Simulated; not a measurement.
# CrBrO: which magnetic order is lowest

Does CrBrO prefer parallel or opposed moments?

Program: an electronic-structure code. Level of theory: PBEsol with U = 3.5 eV on Cr d; plane-wave spin-polarised DFT, collinear, default PAW files, self-consistent single point. Results are calculated unless marked as measured.

**1. Starting point**

It takes space group Pmmn (No. 59, orthorhombic). Conventional cell: a = 3.232 Å, b = 3.863 Å, c = 8.360 Å, α = 90.00°, β = 90.00°, γ = 90.00°. Cr has 4 O at 1.98 to 2.01 Å and 2 Br at 2.44 Å nearest. Br has 2 Cr at 2.44 Å nearest. Nearest to O lie 4 Cr at 1.98 to 2.01 Å. Farther neighbours and most contacts between anions are not listed.

**2. Start 1: ferro ++**

The first start has every moment pointing the same way.

Contents of input.yaml:

```yaml
crystal:
  lattice:
    - [3.232, 0.0, 0.0]
    - [0.0, 3.863, 0.0]
    - [0.0, 0.0, 8.36]
  atoms:
    - { symbol: Cr, position: [0.5, 0.5, 0.102], spin: 3.0 }
    - { symbol: Cr, position: [0.0, 0.0, 0.898], spin: 3.0 }
    - { symbol: Br, position: [0.0, 0.5, 0.32] }
    - { symbol: Br, position: [0.5, 0.0, 0.68] }
    - { symbol: O, position: [0.0, 0.5, 0.965] }
    - { symbol: O, position: [0.5, 0.0, 0.035] }
magnetization:
  spin_polarized: true
kpoints:
  mp_grid: { grid: [10, 8, 4] }
hamiltonian:
  xc: pbesol
  hubbard:
    sites: [{ species: Cr, l: d, u_eff: 3.5 }]
    projectors: ortho-atomic
scf:
  occupations: { method: fermi_dirac, width: 0.1 }
checkpoint:
  write: ground.run
  compress: false
  write_wavefunctions: false
  write_every: 100000
```

The run is started by

```bash
> dft run input.yaml --threads 4 --pin off --max-ram 8192MiB --backend cpu --events-out ev --progress --plain --runs-dir out
```

Numbers of over 12 decimals in the logs are rounded to 6 here.

The log of the run:

```text
Engine: dft, x86_64-unknown-linux-gnu
Pseudopotentials: kind: paw
Pseudopotential: Cr, paw, valence charge 14, recommended cutoff 420 eV (normal), Cr.paw
Pseudopotential: Br, paw, valence charge 7, recommended cutoff 420 eV (normal), Br.paw
Pseudopotential: O, paw, valence charge 6, recommended cutoff 420 eV (normal), O.paw
Functional definition: PBEsol
  exchange = pbesol_x
  correlation = pbesol_c
Crystal: 6 atoms, lattice volume = 104.376 Å³
Basis set: ecut = 420 eV, 2061 PW (Γ)
Bands: 36, of which v1, the nominal top of the filled ones, is band 27 counted from 1 (26 counted from 0)
Symmetry: 8 space group operations
Space group: Pmmn (ITA 59), of the structure as read, at distance tolerance 4.7e-5 Å
Magnetic group: BNS 59.405 (UNI 503), of the structure as read, at distance tolerance 4.7e-5 Å
k-points: 90 of 320
Non-local potential: Cr, projectors of the file, l = 0: 3, l = 1: 2, l = 2: 3, l = 3: 1
Non-local potential: Br, projectors of the file, l = 0: 2, l = 1: 2, l = 2: 2
Non-local potential: O, projectors of the file, l = 0: 2, l = 1: 2, l = 2: 1
PAW form: soft (Blöchl's): semilocal exchange-correlation on the pseudo side does not see the compensation charge
PAW frozen core: Cr, regenerated for the run's functional, and the local potential with it (the file was generated under x = pbe(κ = 0.804, μ = 0.219515), c = pbe(β = 0.066725))
PAW frozen core: Br, regenerated for the run's functional, and the local potential with it (the file was generated under x = pbe(κ = 0.804, μ = 0.219515), c = pbe(β = 0.066725))
PAW frozen core: O, regenerated for the run's functional, and the local potential with it (the file was generated under x = pbe(κ = 0.804, μ = 0.219515), c = pbe(β = 0.066725))
PAW one-centre angular grid: Cr, 590 points (default); XC on 64 Gauss nodes
PAW one-centre angular grid: Br, 110 points (default); XC on 64 Gauss nodes
PAW one-centre angular grid: O, 110 points (default); XC on 64 Gauss nodes
Initial density: superposition of atomic densities (chi_scale 0.1, normalization cell, long waves kept (reshape's long-wave potential 0.02 eV rms))
Starting moments: Σ|m| = 6 μB on 2 of 6 sites
Initial wavefunctions: pseudopotential atomic-orbital guess
Functional: x = pbesol(κ = 0.804, μ = 0.123457), c = pbesol(β = 0.046)
iter 1 solved again at ethr=2.33e-3 eV; its pass at ethr=3.10e-3 eV (dr2=1.26e0 eV) is discarded
SCF iter   1: F=—  HF=-13289.712199 eV  |F-HF|=—  |Δ(HF+E_count)|=         —  Δρ=3.16e-2 (↑3.16e-2 ↓2.37e-2)  dr2=1.29e0  dr2_m=4.47e-1  M=6.000 μB ∫|m|=7.054 μB  β_m=1.00  ethr=2.33e-3  ⟨swp⟩=1.0  Hψ=34498  notcnv=0
preconditioner: auto → Kerker (q_TF=auto, 2.444 Å⁻¹)  [metal: Δε(μ)=0.056 eV  Ē_g=10.197 eV  σ=0.100 eV  W_gap=0.14  n_scr=22 (ndim 8)  ℏωp=22.4 eV  f_vac=0.063  D(μ)=0.76/eV (n_scr^D=2)]
spin=Collinear: Kerker preconditioning applied to the charge; magnetization (m = ρ↑ − ρ↓) channel mixes plain (no charge-response kernel on spin).
SCF iter   2: F=—  HF=-13290.930980 eV  |F-HF|=—  |Δ(HF+E_count)|=    1.22e0  Δρ=1.70e-2 (↑1.70e-2 ↓1.29e-2)  dr2=8.42e-1  dr2_m=1.41e-2  M=6.000 μB ∫|m|=7.152 μB  β_m=1.00  ethr=2.33e-3  ⟨swp⟩=2.3  Hψ=9905  notcnv=0
SCF iter   3: F=—  HF=-13291.371987 eV  |F-HF|=—  |Δ(HF+E_count)|=   4.41e-1  Δρ=5.57e-3 (↑5.57e-3 ↓4.07e-3)  dr2=1.61e-1  dr2_m=1.49e-3  M=6.000 μB ∫|m|=7.174 μB  β_m=1.00  ethr=1.56e-3  ⟨swp⟩=2.3  Hψ=11032  notcnv=0
SCF iter   4: F=—  HF=-13291.589803 eV  |F-HF|=—  |Δ(HF+E_count)|=   2.18e-1  Δρ=3.37e-3 (↑2.71e-3 ↓3.37e-3)  dr2=4.12e-2  dr2_m=8.87e-4  M=6.000 μB ∫|m|=7.093 μB  β_m=0.30  ethr=2.98e-4  ⟨swp⟩=2.1  Hψ=10003  notcnv=0  defer=48
SCF iter   5: F=—  HF=-13291.758792 eV  |F-HF|=—  |Δ(HF+E_count)|=   1.69e-1  Δρ=4.77e-3 (↑4.77e-3 ↓1.87e-3)  dr2=2.85e-2  dr2_m=6.49e-3  M=6.000 μB ∫|m|=6.994 μB  β_m=0.30  ethr=7.63e-5  ⟨swp⟩=2.1  Hψ=10778  notcnv=0  defer=54
SCF iter   6: F=—  HF=-13291.855629 eV  |F-HF|=—  |Δ(HF+E_count)|=   9.68e-2  Δρ=3.27e-3 (↑1.18e-3 ↓3.27e-3)  dr2=1.47e-2  dr2_m=3.19e-3  M=6.000 μB ∫|m|=6.964 μB  β_m=0.30  ethr=5.28e-5  ⟨swp⟩=2.0  Hψ=13038  notcnv=0  defer=56
SCF iter   7: F=—  HF=-13291.905230 eV  |F-HF|=—  |Δ(HF+E_count)|=   4.96e-2  Δρ=2.58e-3 (↑2.07e-3 ↓2.58e-3)  dr2=2.50e-3  dr2_m=4.80e-3  M=6.000 μB ∫|m|=6.904 μB  β_m=0.30  ethr=2.72e-5  ⟨swp⟩=1.2  Hψ=6912  notcnv=0  defer=56
SCF iter   8: F=—  HF=-13291.936868 eV  |F-HF|=—  |Δ(HF+E_count)|=   3.16e-2  Δρ=2.36e-3 (↑2.19e-3 ↓2.36e-3)  dr2=4.17e-4  dr2_m=4.83e-3  M=6.000 μB ∫|m|=6.857 μB  β_m=0.30  ethr=4.63e-6  ⟨swp⟩=2.8  Hψ=11694  notcnv=0  defer=56
SCF iter   9: F=—  HF=-13291.956297 eV  |F-HF|=—  |Δ(HF+E_count)|=   1.94e-2  Δρ=3.10e-3 (↑3.10e-3 ↓1.61e-3)  dr2=3.00e-3  dr2_m=5.26e-3  M=6.000 μB ∫|m|=6.811 μB  β_m=0.30  ethr=7.73e-7  ⟨swp⟩=2.1  Hψ=11231  notcnv=0  defer=56
[...]
SCF iter  15: F=—  HF=-13291.986518 eV  |F-HF|=—  |Δ(HF+E_count)|=   1.46e-3  Δρ=2.36e-3 (↑2.36e-3 ↓1.93e-4)  dr2=6.48e-3  dr2_m=1.45e-3  M=6.000 μB ∫|m|=6.672 μB  β_m=0.30  ethr=7.73e-7  ⟨swp⟩=1.0  Hψ=6370  notcnv=0  defer=56
Mixer restart at iter 15: flushing history
spin-set hold released at iteration 15 (site moments' squared step at or under half its running peak, from the soft ceiling on): the magnetisation degrees of freedom join the quasi-Newton model from the next iteration; the mixer history was flushed
SCF iter  16: F=—  HF=-13291.986248 eV  |F-HF|=—  |Δ(HF+E_count)|=   2.70e-4  Δρ=1.15e-3 (↑1.15e-3 ↓6.68e-4)  dr2=8.88e-4  dr2_m=7.25e-4  M=6.000 μB ∫|m|=6.665 μB  β_m=0.42  ethr=7.73e-7  ⟨swp⟩=2.4  Hψ=11536  notcnv=0  defer=56
SCF iter  17: F=—  HF=-13291.986908 eV  |F-HF|=—  |Δ(HF+E_count)|=   6.60e-4  Δρ=7.30e-4 (↑7.30e-4 ↓5.13e-4)  dr2=2.53e-4  dr2_m=3.51e-4  M=6.000 μB ∫|m|=6.648 μB  β_m=0.64  ethr=7.73e-7  ⟨swp⟩=2.1  Hψ=8936  notcnv=0  defer=56
SCF iter  18: F=—  HF=-13291.987408 eV  |F-HF|=—  |Δ(HF+E_count)|=   5.00e-4  Δρ=1.73e-4 (↑8.13e-5 ↓1.73e-4)  dr2=2.22e-5  dr2_m=1.45e-5  M=6.000 μB ∫|m|=6.617 μB  β_m=0.82  ethr=4.69e-7  ⟨swp⟩=2.5  Hψ=11259  notcnv=0  defer=56
SCF iter  19: F=—  HF=-13291.987414 eV  |F-HF|=—  |Δ(HF+E_count)|=   6.52e-6  Δρ=4.29e-5 (↑4.29e-5 ↓2.49e-5)  dr2=4.22e-6  dr2_m=1.29e-7  M=6.000 μB ∫|m|=6.612 μB  β_m=0.79  ethr=4.10e-8  ⟨swp⟩=2.4  Hψ=9909  notcnv=0  defer=106
SCF iter  20: F=—  HF=-13291.987414 eV  |F-HF|=—  |Δ(HF+E_count)|=   1.03e-7  Δρ=1.51e-5 (↑1.51e-5 ↓1.18e-5)  dr2=3.20e-6  dr2_m=1.10e-8  M=6.000 μB ∫|m|=6.612 μB  β_m=0.89  ethr=7.81e-9  ⟨swp⟩=2.2  Hψ=9804  notcnv=0  defer=106
SCF iter  21: F=—  HF=-13291.987414 eV  |F-HF|=—  |Δ(HF+E_count)|=   1.16e-7  Δρ=5.56e-6 (↑5.56e-6 ↓4.90e-6)  dr2=9.37e-7  dr2_m=2.58e-9  M=6.000 μB ∫|m|=6.612 μB  β_m=0.95  ethr=5.92e-9  ⟨swp⟩=1.0  Hψ=6309  notcnv=0  defer=106
SCF iter  22: F=—  HF=-13291.987414 eV  |F-HF|=—  |Δ(HF+E_count)|=   3.42e-8  Δρ=4.25e-6 (↑4.25e-6 ↓3.18e-6)  dr2=1.03e-7  dr2_m=3.95e-10  M=6.000 μB ∫|m|=6.612 μB  β_m=0.97  ethr=1.73e-9  ⟨swp⟩=2.0  Hψ=8284  notcnv=0  defer=106
SCF iter  23: F=-13291.987414 eV  HF=-13291.987414 eV  |F-HF|=6.52e-9  |Δ(HF+E_count)|=   1.27e-8  Δρ=1.36e-6 (↑1.36e-6 ↓7.56e-7)  dr2=1.13e-8  dr2_m=1.68e-10  M=6.000 μB ∫|m|=6.612 μB  ethr=1.85e-10  ⟨swp⟩=2.7  Hψ=12706  notcnv=0
SCF 1 converged in 23 iterations: F = -13291.987414 eV  dr2 = 1.13e-8
  greatest PAW one-centre occupation: 1.000 electrons in one spin orbital (limit 2), on the Cr atom at site 1 (counted from 0), in its partial waves of l = 0
SCF converged after 23 iterations
Magnetization: 6.0000 μB (30.0000 up, 24.0000 down)
Absolute magnetization: 6.6085 μB (∫|ρ↑−ρ↓|, with the PAW one-centre terms)
Spin contamination: 0.1119 ħ² per cell (⟨S²⟩ above its minimum at these occupations)
Per-site moments (μB) at R_I (Å): [(2.494951, 0.817043), (2.494951, 0.817043), (-0.045142, 1.004748), (-0.045142, 1.004748), (-0.064143, 0.817043), (-0.064143, 0.817043)]
Free energy (F): -13291.987414 eV
Harris-Foulkes:  -13291.987414 eV  (|F-HF|=6.52e-9)
Internal energy: -13291.987062 eV  (E = F + TS)
E sigma→0 (E₀):  -13291.987238 eV
Entropy (-TS):   -0.000352 eV (-0.059 meV/atom)
Fermi energy:    7.294328 eV
--- Per-component energies (eV) ---
  E_band       = -668.584397
  E_kinetic    = 1298.547509
  E_local      = -8770.625012  (includes V_loc(G=0)·N_el)
  E_nonlocal   = 403.658041
  E_hartree    = 3863.337458
  E_xc         = -943.784683
  E_vxc        = -746.814138  (∫ρ·V_xc dr)
  E_hubbard    = 3.849517  (on-site DFT+U / exact-exchange correction)
  E_vhub       = -7.864816  (the Hubbard potential's part of the band-sum identity)
  E_paw        = -7046.686218  (= ΣΔE_a)
  E_vpaw       = -572.176124  (= ΣTr[D̂ρ^β])
  E_aug_tail   = 0.005689  (compensation charges beyond the density's cutoff)
  E_ewald      = -2100.864479
  E_core_change = 0.575115  (= ΣΔE_core)
  E_smearing   = -0.000352  (= −TS)
  E_closure    = 0.000000  (closes the sum)
  Σ components = -13291.987414   (vs F -13291.987414, Δ=0.00e0)
Occupation matrices written to <dir>
```

Elapsed: 14 s, on 4 threads of Intel Xeon Platinum 8488C (Sapphire Rapids), shared host; peak memory 0.9 GiB.

Site moment by atom:

```tsv
atom	site moment (μB)
Cr1	2.49
Cr2	2.49
Br3	-0.05
Br4	-0.05
O5	-0.06
O6	-0.06
```

The run ends ferromagnetic, with moments up to 2.49 μB.

**3. Run 2 (antiferro +−)**

Now an order with opposed moments, at the same cutoff and smearing.

The shells start from the occupation matrices of the lowest run so far, in the hope that the orders share one orbital state.

Contents of input.yaml:

```yaml
crystal:
  lattice:
    - [3.232, 0.0, 0.0]
    - [0.0, 3.863, 0.0]
    - [0.0, 0.0, 8.36]
  atoms:
    - { symbol: Cr, position: [0.5, 0.5, 0.102], spin: 3.0 }
    - { symbol: Cr, position: [0.0, 0.0, 0.898], spin: -3.0 }
    - { symbol: Br, position: [0.0, 0.5, 0.32] }
    - { symbol: Br, position: [0.5, 0.0, 0.68] }
    - { symbol: O, position: [0.0, 0.5, 0.965] }
    - { symbol: O, position: [0.5, 0.0, 0.035] }
magnetization:
  spin_polarized: true
kpoints:
  mp_grid: { grid: [10, 8, 4] }
hamiltonian:
  xc: pbesol
  hubbard:
    occupation_matrices:
      a0_more:
        matrix:
          - [0.8856, 0.0, 0.0, -0.2311, 0.0]
          - [0.0, 0.4193, 0.0, 0.0, 0.0]
          - [0.0, 0.0, 0.9817, 0.0, 0.0]
          - [-0.2311, 0.0, 0.0, 0.4568, 0.0]
          - [0.0, 0.0, 0.0, 0.0, 0.9886]
      a0_less:
        matrix:
          - [0.1054, 0.0, 0.0, 0.0427, 0.0]
          - [0.0, 0.2552, 0.0, 0.0, 0.0]
          - [0.0, 0.0, 0.085, 0.0, 0.0]
          - [0.0427, 0.0, 0.0, 0.1935, 0.0]
          - [0.0, 0.0, 0.0, 0.0, 0.0757]
      a1_more:
        matrix:
          - [0.8856, 0.0, 0.0, -0.2311, 0.0]
          - [0.0, 0.4193, 0.0, 0.0, 0.0]
          - [0.0, 0.0, 0.9817, 0.0, 0.0]
          - [-0.2311, 0.0, 0.0, 0.4568, 0.0]
          - [0.0, 0.0, 0.0, 0.0, 0.9886]
      a1_less:
        matrix:
          - [0.1054, 0.0, 0.0, 0.0427, 0.0]
          - [0.0, 0.2552, 0.0, 0.0, 0.0]
          - [0.0, 0.0, 0.085, 0.0, 0.0]
          - [0.0427, 0.0, 0.0, 0.1935, 0.0]
          - [0.0, 0.0, 0.0, 0.0, 0.0757]
    sites:
      - { site: 0, l: d, u_eff: 3.5, starting_ns: [{ spin: up, occupation_matrix: a0_more }, { spin: down, occupation_matrix: a0_less }] }
      - { site: 1, l: d, u_eff: 3.5, starting_ns: [{ spin: up, occupation_matrix: a1_less }, { spin: down, occupation_matrix: a1_more }] }
    projectors: ortho-atomic
scf:
  occupations: { method: fermi_dirac, width: 0.1 }
  lower_state_search: "off"
checkpoint:
  write: ground.run
  compress: false
  write_wavefunctions: false
  write_every: 100000
```

The log of the run:

```text
[...]
Crystal: 6 atoms, lattice volume = 104.376 Å³
Basis set: ecut = 420 eV, 2061 PW (Γ)
Bands: 36, of which v1, the nominal top of the filled ones, is band 27 counted from 1 (26 counted from 0)
Symmetry: 4 space group operations
[...]
k-points: 90 of 320 (time reversal used)
[...]
Starting moments: Σ|m| = 6 μB on 2 of 6 sites
Starting magnetic order: antiferromagnet; an inversion exchanges its spin sublattices: spin-degenerate at every k-point
[...]
SCF iter   1: F=—  HF=-13291.056031 eV  |F-HF|=—  |Δ(HF+E_count)|=         —  Δρ=3.45e-2 (↑3.45e-2 ↓3.45e-2)  dr2=1.73e0  dr2_m=6.00e-1  M=0.000 μB ∫|m|=6.401 μB  β_m=1.00  ethr=3.10e-3  ⟨swp⟩=6.3  Hψ=27300  notcnv=0
[...]
spin=Collinear: Resta preconditioning applied to the charge; magnetization (m = ρ↑ − ρ↓) channel mixes plain (no charge-response kernel on spin).
SCF iter   2: F=—  HF=-13291.760402 eV  |F-HF|=—  |Δ(HF+E_count)|=   7.04e-1  Δρ=1.55e-2 (↑1.55e-2 ↓1.55e-2)  dr2=6.36e-1  dr2_m=7.60e-3  M=-0.000 μB ∫|m|=6.568 μB  β_m=1.00  ethr=3.10e-3  ⟨swp⟩=3.0  Hψ=13777  notcnv=0  defer=298
[...]
SCF iter  20: F=-13291.944186 eV  HF=-13291.944186 eV  |F-HF|=2.17e-9  |Δ(HF+E_count)|=   1.40e-8  Δρ=1.43e-6 (↑1.43e-6 ↓1.43e-6)  dr2=5.08e-9  dr2_m=8.19e-10  M=0.000 μB ∫|m|=6.525 μB  ethr=1.85e-10  ⟨swp⟩=3.0  Hψ=13835  notcnv=0
SCF 1 converged in 20 iterations: F = -13291.944186 eV  dr2 = 5.08e-9
[...]
SCF converged after 20 iterations
Magnetization: 0.0000 μB (27.0000 up, 27.0000 down)
Absolute magnetization: 6.5302 μB (∫|ρ↑−ρ↓|, with the PAW one-centre terms)
[...]
Per-site moments (μB) at R_I (Å): [(2.466461, 0.817043), (-2.466463, 0.817043), (-0.042508, 1.004748), (0.042508, 1.004748), (-0.000622089, 0.817043), (0.000625891, 0.817043)]
Free energy (F): -13291.944186 eV
[...]
Internal energy: -13291.944104 eV  (E = F + TS)
E sigma→0 (E₀):  -13291.944145 eV
Entropy (-TS):   -0.000082 eV (-0.014 meV/atom)
Fermi energy:    7.331120 eV
[...]
--- Specified on-site occupations, and those of the state reported ---
  electrons in the specified blocks: 8.8936 specified, 8.8952 found
  site 1 (l=d) ↓: largest change of an orbital's occupation 0.0131; electrons 3.7320 specified, 3.7153 found; spectral distance 0.0144
  site 0 (l=d) ↑: largest change of an orbital's occupation 0.0131; electrons 3.7320 specified, 3.7153 found; spectral distance 0.0144
[...]
Occupation matrices written to <dir>
```

It took 19 s on 4 threads; peak memory 0.88 GiB.

Site moment by atom:

```tsv
atom	site moment (μB)
Cr1	2.47
Cr2	-2.47
Br3	-0.04
Br4	0.04
O5	0.00
O6	0.00
```

The run ends antiferromagnetic, with moments up to 2.47 μB, 7.20 meV an atom above the first run in free energy.

**4. Start 3: antiferro q=(1/2,0,0) +−+−**

Wavevectors q are in fractions of the reciprocal vectors of the first cell as typed.

To compare like with like, the orbital state of the lowest run so far is carried over.

This order needs a doubled cell of 12 atoms.

Changes to input.yaml since step 3:

```diff
@@ -2,3 +2,3 @@
   lattice:
-    - [3.232, 0.0, 0.0]
+    - [6.464, 0.0, 0.0]
     - [0.0, 3.863, 0.0]
@@ -6,8 +6,14 @@
   atoms:
-    - { symbol: Cr, position: [0.5, 0.5, 0.102], spin: 3.0 }
-    - { symbol: Cr, position: [0.0, 0.0, 0.898], spin: -3.0 }
+    - { symbol: Cr, position: [0.25, 0.5, 0.102], spin: 3.0 }
+    - { symbol: Cr, position: [0.75, 0.5, 0.102], spin: -3.0 }
+    - { symbol: Cr, position: [0.0, 0.0, 0.898], spin: 3.0 }
+    - { symbol: Cr, position: [0.5, 0.0, 0.898], spin: -3.0 }
     - { symbol: Br, position: [0.0, 0.5, 0.32] }
-    - { symbol: Br, position: [0.5, 0.0, 0.68] }
+    - { symbol: Br, position: [0.5, 0.5, 0.32] }
+    - { symbol: Br, position: [0.25, 0.0, 0.68] }
+    - { symbol: Br, position: [0.75, 0.0, 0.68] }
     - { symbol: O, position: [0.0, 0.5, 0.965] }
-    - { symbol: O, position: [0.5, 0.0, 0.035] }
+    - { symbol: O, position: [0.5, 0.5, 0.965] }
+    - { symbol: O, position: [0.25, 0.0, 0.035] }
+    - { symbol: O, position: [0.75, 0.0, 0.035] }
 magnetization:
@@ -15,3 +21,3 @@
 kpoints:
-  mp_grid: { grid: [10, 8, 4] }
+  mp_grid: { grid: [5, 8, 4] }
 hamiltonian:
@@ -50,3 +56,5 @@
       - { site: 0, l: d, u_eff: 3.5, starting_ns: [{ spin: up, occupation_matrix: a0_more }, { spin: down, occupation_matrix: a0_less }] }
-      - { site: 1, l: d, u_eff: 3.5, starting_ns: [{ spin: up, occupation_matrix: a1_less }, { spin: down, occupation_matrix: a1_more }] }
+      - { site: 1, l: d, u_eff: 3.5, starting_ns: [{ spin: up, occupation_matrix: a0_less }, { spin: down, occupation_matrix: a0_more }] }
+      - { site: 2, l: d, u_eff: 3.5, starting_ns: [{ spin: up, occupation_matrix: a1_more }, { spin: down, occupation_matrix: a1_less }] }
+      - { site: 3, l: d, u_eff: 3.5, starting_ns: [{ spin: up, occupation_matrix: a1_less }, { spin: down, occupation_matrix: a1_more }] }
     projectors: ortho-atomic
```

The log of the run:

```text
[...]
Crystal: 12 atoms, lattice volume = 208.753 Å³
Basis set: ecut = 420 eV, 4091 PW (Γ)
Bands: 72, of which v1, the nominal top of the filled ones, is band 54 counted from 1 (53 counted from 0)
Symmetry: 4 space group operations
[...]
k-points: 55 of 160
[...]
Starting moments: Σ|m| = 12 μB on 4 of 12 sites
[...]
Free energy (F): -26583.910849 eV
[...]
Internal energy: -26583.910757 eV  (E = F + TS)
E sigma→0 (E₀):  -26583.910803 eV
Entropy (-TS):   -0.000091 eV (-0.008 meV/atom)
Fermi energy:    7.296804 eV
[...]
--- Specified on-site occupations, and those of the state reported ---
  electrons in the specified blocks: 17.7872 specified, 17.7968 found
[...]
Occupation matrices written to <dir>
[key lines of the parts left out:]
SCF converged after 12 iterations
Magnetization: -0.0000 μB (54.0000 up, 54.0000 down)
```

It took 22 s on 4 threads; peak memory 1.7 GiB; 86 s of CPU time.

Site moment by atom:

```tsv
atom	site moment (μB)
Cr1	2.47
Cr2	-2.47
Cr3	2.47
Cr4	-2.47
Br5	0.00
Br6	0.00
Br7	0.00
Br8	0.00
O9	-0.03
O10	0.03
O11	-0.03
O12	0.03
```

The run ends antiferromagnetic, with moments up to 2.47 μB, 5.33 meV an atom above the first run in free energy.

(Part 1 of 2 ends here.)

[Logs and program files are shortened in this print: banners, set-up blocks, solver, clock and traceback lines can be left out without a mark of their own.]

[Logs are printed without paths, hosts, clocks, repeated set-up lines and the standing remarks that a program may print on its own settings, such as how far it seeks lower states.]

[Hosts, paths, dates, database ids (printed as entryN), source tags and the programs' standing remarks are cut or masked in the printed files.]

[Where a cell is said to come from a database of computed structures, the database is the Materials Project.]
